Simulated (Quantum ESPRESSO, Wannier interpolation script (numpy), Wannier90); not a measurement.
# Cs: Hall response under strain, part 2 of 2

Aim: follow the Hall conductivities of Cs as the cell is strained.

Quantum ESPRESSO and Wannier90; PBE, plane waves, spinors with spin–orbit coupling; Wannier interpolation.

So far. Step 2 (SCF on spinors, Quantum ESPRESSO): The run, held to time reversal, converged; its Fermi energy lies at 2.43 eV on this program's zero. Step 7 (Self-consistent run, Quantum ESPRESSO): The run, held to time reversal, converged; its Fermi energy lies at 2.17 eV on this program's zero.

## (9) Berry-phase sums

Level of this step: Wannier interpolation of PBE plane-wave DFT on spinors with spin-orbit coupling, PseudoDojo norm-conserving fully relativistic potentials; rigid bands, intrinsic parts (Wannier interpolation script (numpy)).

The same sums are made on Wannier90's model.

berry.in reads:

```
seed = w
model = wannier90
reduce_mesh = true
fermi_energy = 2.17162
temperature = 300
threads = 4
electrons = 1
meshes = 21 21 21  48 48 48  72 72 72
outer_window = 0.28 7.31
frozen_window = 0.28 4.45
l_leaves_out = 2  # p shells of the metals
broadening = 0.2
```

Started as:

```console
$ python berry.py berry.in
```

What it wrote:

```text
Wannier interpolation of Berry-phase quantities

 bands 18, functions 8, k-points 27 (3 3 3), neighbours 12
 states in the outer window: 12 to 16; frozen: 2 to 6
 subspace: Omega_I = 34.5732 A^2 [...]; least singular value of the projections 1.80e-10; [...]; share on the trial orbitals 0.5803
 total spread 190.9674 A^2
   n      centre (A)                     spread (A^2)
   1   -0.0001    0.0000    0.0000    14.5680
   2    0.0002    0.0000    0.0003    12.4038
   3    0.6873    0.5155   -0.1718    29.0062
   4    0.6873    0.0000   -0.6874    28.2411
   5    0.3436    0.6874   -0.0001    24.8321
   6    0.1718   -0.1718    0.6874    23.3457
[...]
sums are averaged over 96 operations of the point group (48 with time reversal)
 Fermi level of the model for 1 electrons at 300 K: 2.0606 eV (-111 meV from the typed one)
 model ready after 0 s

 anomalous Hall conductivity at the Fermi level (S/cm)
   mesh            T = 0: yz          zx          xy    |  T: yz          zx          xy       seconds   points summed
   21   21   21          0.0         0.0         0.0  |         0.0         0.0         0.0       0.4      9261
   48   48   48          0.0         0.0         0.0  |         0.0         0.0         0.0       0.3      3915
   72   72   72          0.0         0.0         0.0  |         0.0         0.0         0.0       0.5     11151
 mesh 21 21 21: spin Hall z:xy x:yz y:zx     -62.0     -62.0     -62.0; orbital       0.0       0.0       0.0; Nernst   0.000   0.000   0.000
 mesh 48 48 48: spin Hall z:xy x:yz y:zx     -37.9     -37.9     -37.9; orbital       0.0       0.0       0.0; Nernst   0.000   0.000   0.000
 mesh 72 72 72: spin Hall z:xy x:yz y:zx     -46.2     -46.2     -46.2; orbital       0.0       0.0       0.0; Nernst   0.000   0.000   0.000
 largest part removed by the averaging on the shifted mesh 21 21 21 (noise of model and mesh): ahc 131, shc 300, ohc 0

 at the Fermi level, T = 300 K: states below 1.000, density of states 1.423 /eV a cell
[...]
plasma energies xx yy zz (eV):    2.983    2.983    2.983
[...]
spin Hall conductivity ((hbar/e) S/cm); rows current, columns field
   x         0.0        0.0        0.0
             0.0        0.0      -46.2
             0.0       46.2        0.0
   y         0.0        0.0       46.2
             0.0        0.0        0.0
           -46.2        0.0        0.0
   z         0.0      -46.2        0.0
            46.2        0.0        0.0
             0.0        0.0        0.0
 orbital (atom-centred) Hall conductivity ((hbar/e) S/cm); rows current, columns field
   x         0.0        0.0        0.0
             0.0        0.0        0.0
             0.0        0.0        0.0
   y         0.0        0.0        0.0
             0.0        0.0        0.0
             0.0        0.0        0.0
   z         0.0        0.0        0.0
             0.0        0.0        0.0
             0.0        0.0        0.0
[...]
done after 1 s
```

It took 1.8 s on 4 threads of Arm Neoverse V2, shared host; peak memory 0.09 GiB; 4.5 s of CPU time.

The model misses the run's bands near the Fermi energy by more than 50 meV r.m.s. or 400 meV, so its sums are not taken as properties.

This step gave:

```yaml
least_singular_value_of_the_projections: 1.80e-10
miss_along_the_path_near_the_fermi_energy_r_m_s: 0.2541 eV
miss_along_the_path_near_the_fermi_energy_largest: 0.9121 eV
```

## (10) The state with spin–orbit coupling, Quantum ESPRESSO

The cell is changed (volume strain -0.060, counted from the unstrained cell), and the chain is run anew.

The cell differs from the one that the last finished run ended in (a 5.357 → 5.147 Å, b 5.357 → 5.147 Å, c 5.357 → 5.147 Å).

scf.in reads:

```
&control
  calculation = 'scf', prefix = 'w', outdir = './tmp', pseudo_dir = './pseudo'
/
&system
  ibrav = 0, nat = 1, ntyp = 1
  ecutwfc = 43
  occupations = 'smearing', smearing = 'fd', degauss = 0.003675
  nbnd = 19
  noncolin = .true., lspinorb = .true.
/
&electrons
  conv_thr = 1e-09, mixing_beta = 0.4, mixing_mode = 'plain', electron_maxstep = 100
/
CELL_PARAMETERS angstrom
 -2.97157446 2.97157446 2.97157446
 2.97157446 -2.97157446 2.97157446
 2.97157446 2.97157446 -2.97157446
ATOMIC_SPECIES
 Cs 1.0 Cs.upf
ATOMIC_POSITIONS crystal
 Cs 0.00000000 0.00000000 0.00000000
K_POINTS automatic
 5 5 5 0 0 0
```

Started as:

```console
$ OMP_NUM_THREADS=1 mpirun -n 4 pw.x -nk 4 -in scf.in > scf.out
```

What it wrote:

```text
[excerpt: banner, timings and solver notes left out]
[banner, memory and clock lines left out]
     bravais-lattice index     =            0
     lattice parameter (alat)  =       9.7263  a.u.
     unit-cell volume          =     708.2987 (a.u.)^3
     number of atoms/cell      =            1
     number of atomic types    =            1
     number of electrons       =         9.00
     number of Kohn-Sham states=           19
[...]
The total energy is F=E-TS. E is the sum of the following terms:
     one-electron contribution =     -16.37022013 Ry
     hartree contribution      =       9.53563400 Ry
     xc contribution           =     -13.70172054 Ry
     ewald contribution        =     -26.24698697 Ry
     convergence has been achieved in   7 iterations
     XML data file, charge density, pseudopotentials, collected wavefunctions
                                        0.00s GPU  (     160 calls)
                                        0.00s GPU  (     160 calls)
[key lines of the parts left out:]
!    total energy              =     -46.78420001 Ry
the Fermi energy is     2.7177 ev
```

It took 9 s on 4 MPI ranks; 36 s of CPU time.

This step gave:

```
Fermi energy : 2.718 eV
```

The run, held to time reversal, converged; its Fermi energy lies at 2.72 eV on this program's zero.

## (11) Wannier90

Wannier90 is run for this member, with no localisation steps.

w.win reads:

```
num_wann = 8
num_bands = 18
exclude_bands = 1-8
dis_win_max = 8.07
dis_froz_max = 5.14
dis_num_iter = 100
dis_conv_tol = 1e-7
dis_mix_ratio = 0.8
num_iter = 0
conv_tol = 1e-6
conv_window = 4
num_print_cycles = 50
guiding_centres = true
spinors = true
spn_formatted = true
write_u_matrices = true
begin projections
f=0.000000,0.000000,0.000000:s;p
end projections
begin unit_cell_cart
ang
 -2.97157446 2.97157446 2.97157446
 2.97157446 -2.97157446 2.97157446
 2.97157446 2.97157446 -2.97157446
end unit_cell_cart
begin atoms_frac
Cs 0.00000000 0.00000000 0.00000000
end atoms_frac
mp_grid = 3 3 3
begin kpoints
 0.0000000000 0.0000000000 0.0000000000
 0.0000000000 0.0000000000 0.3333333333
 0.0000000000 0.0000000000 0.6666666667
 ... (the rest of the uniform mesh)
end kpoints
```

Started as:

```console
$ OMP_NUM_THREADS=1 mpirun -n 4 wannier90.x w > wannier90.out
```

What it wrote:

```text
[excerpt: banners, tables of k-points and intermediate centres left out]
                                    SYSTEM
                                    ------
                              Lattice Vectors (Ang)
                    a_1    -2.971574   2.971574   2.971574
                    a_2     2.971574  -2.971574   2.971574
                    a_3     2.971574   2.971574  -2.971574
                   Unit Cell Volume:     104.95904  (Ang^3)
                        Reciprocal-Space Vectors (Ang^-1)
                    b_1     0.000000   1.057215   1.057215
[...]
 All done: wannier90 exiting
```

Wannier90's subspace iteration was stopped at its cap, which is common practice; the check of the interpolation is the first test of the model.

Read from the output:

| Property | Result |
| --- | --- |
| gauge-invariant spread | 32.09 Å² |
| diagonal spread | 125.9 Å² |
| off-diagonal spread | 46.56 Å² |
| total spread | 204.5 Å² |

Interpolated by postw90 (geninterp) along a path through the zone, the model misses the run's bands near the Fermi energy by 252 meV r.m.s. (910 meV at most).

## (12) Interpolation on dense meshes

The same sums are made on Wannier90's model.

berry.in reads:

```
seed = w
model = wannier90
reduce_mesh = true
fermi_energy = 2.71765
temperature = 300
threads = 4
electrons = 1
meshes = 24 24 24  51 51 51  75 75 75
outer_window = 0.69 8.07
frozen_window = 0.69 5.14
l_leaves_out = 2  # p shells of the metals
broadening = 0.2
```

Started as:

```console
$ python berry.py berry.in
```

What it wrote:

```text
Wannier interpolation of Berry-phase quantities

 bands 18, functions 8, k-points 27 (3 3 3), neighbours 12
 states in the outer window: 12 to 14; frozen: 2 to 6
 subspace: Omega_I = 32.0863 A^2 [...]; least singular value of the projections 1.30e-10; [...]; share on the trial orbitals 0.6123
 total spread 202.1768 A^2
   n      centre (A)                     spread (A^2)
   1    0.0000    0.0000    0.0000    14.9699
   2    0.0000    0.0000    0.0000    18.4592
   3    0.4953   -0.3302   -0.1651    29.5876
   4   -0.6604   -0.1650   -0.1652    24.8870
   5    0.1651    0.3302   -0.4953    24.9804
   6   -0.1650    0.4953    0.9905    32.0628
[...]
sums are averaged over 96 operations of the point group (48 with time reversal)
 Fermi level of the model for 1 electrons at 300 K: 2.7062 eV (-11 meV from the typed one)
 model ready after 0 s

 anomalous Hall conductivity at the Fermi level (S/cm)
   mesh            T = 0: yz          zx          xy    |  T: yz          zx          xy       seconds   points summed
   24   24   24          0.0         0.0         0.0  |         0.0         0.0         0.0       0.6     13824
   51   51   51          0.0         0.0         0.0  |         0.0         0.0         0.0       0.3      4455
   75   75   75          0.0         0.0         0.0  |         0.0         0.0         0.0       0.6     12285
 mesh 24 24 24: spin Hall z:xy x:yz y:zx     -57.9     -57.9     -57.9; orbital       0.0       0.0       0.0; Nernst   0.000   0.000   0.000
 mesh 51 51 51: spin Hall z:xy x:yz y:zx     -16.3     -16.3     -16.3; orbital       0.0       0.0       0.0; Nernst   0.000   0.000   0.000
 mesh 75 75 75: spin Hall z:xy x:yz y:zx     -14.0     -14.0     -14.0; orbital       0.0       0.0       0.0; Nernst   0.000   0.000   0.000
 largest part removed by the averaging on the shifted mesh 24 24 24 (noise of model and mesh): ahc 35, shc 280, ohc 0

 at the Fermi level, T = 300 K: states below 1.000, density of states 1.294 /eV a cell
[...]
plasma energies xx yy zz (eV):    3.268    3.268    3.268
[...]
spin Hall conductivity ((hbar/e) S/cm); rows current, columns field
   x         0.0        0.0        0.0
             0.0        0.0      -14.0
             0.0       14.0        0.0
   y         0.0        0.0       14.0
             0.0        0.0        0.0
           -14.0        0.0        0.0
   z         0.0      -14.0        0.0
            14.0        0.0        0.0
             0.0        0.0        0.0
 orbital (atom-centred) Hall conductivity ((hbar/e) S/cm); rows current, columns field
   x         0.0        0.0        0.0
             0.0        0.0        0.0
             0.0        0.0        0.0
   y         0.0        0.0        0.0
             0.0        0.0        0.0
             0.0        0.0        0.0
   z         0.0        0.0        0.0
             0.0        0.0        0.0
             0.0        0.0        0.0
[...]
done after 2 s
```

The job ended after 2 s (4 threads; peak memory 0.09 GiB; 5.3 s of CPU time).

The model misses the run's bands near the Fermi energy by more than 50 meV r.m.s. or 400 meV, so its sums are not taken as properties.

Numbers from this step:

```
least singular value of the projections            : 1.30e-10
miss along the path near the Fermi energy, r.m.s.  : 0.2525 eV
miss along the path near the Fermi energy, largest : 0.9105 eV
```

## (13) Results

* comparison: none obtained

In words: Fewer than two runs gave values that stand (unstrained: the model missed its limits, volume strain +0.060: the model missed its limits and volume strain -0.060: the model missed its limits), so the series gives no comparison.

[Logs and program files are shortened in this print: banners, set-up blocks, solver, clock and traceback lines can be left out without a mark of their own.]

[Logs are printed without paths, hosts, clocks, repeated set-up lines and the standing remarks that a program may print on its own settings, such as how far it seeks lower states.]

[Hosts, paths, dates, database ids (printed as entryN), source tags and the programs' standing remarks are cut or masked in the printed files.]

[Where a cell is said to come from a database of computed structures, the database is the Materials Project.]

[Lattice constants of own cells that a recipe calls measured were typed without a cited source.]

[This study's Quantum ESPRESSO runs used version 7.5.]
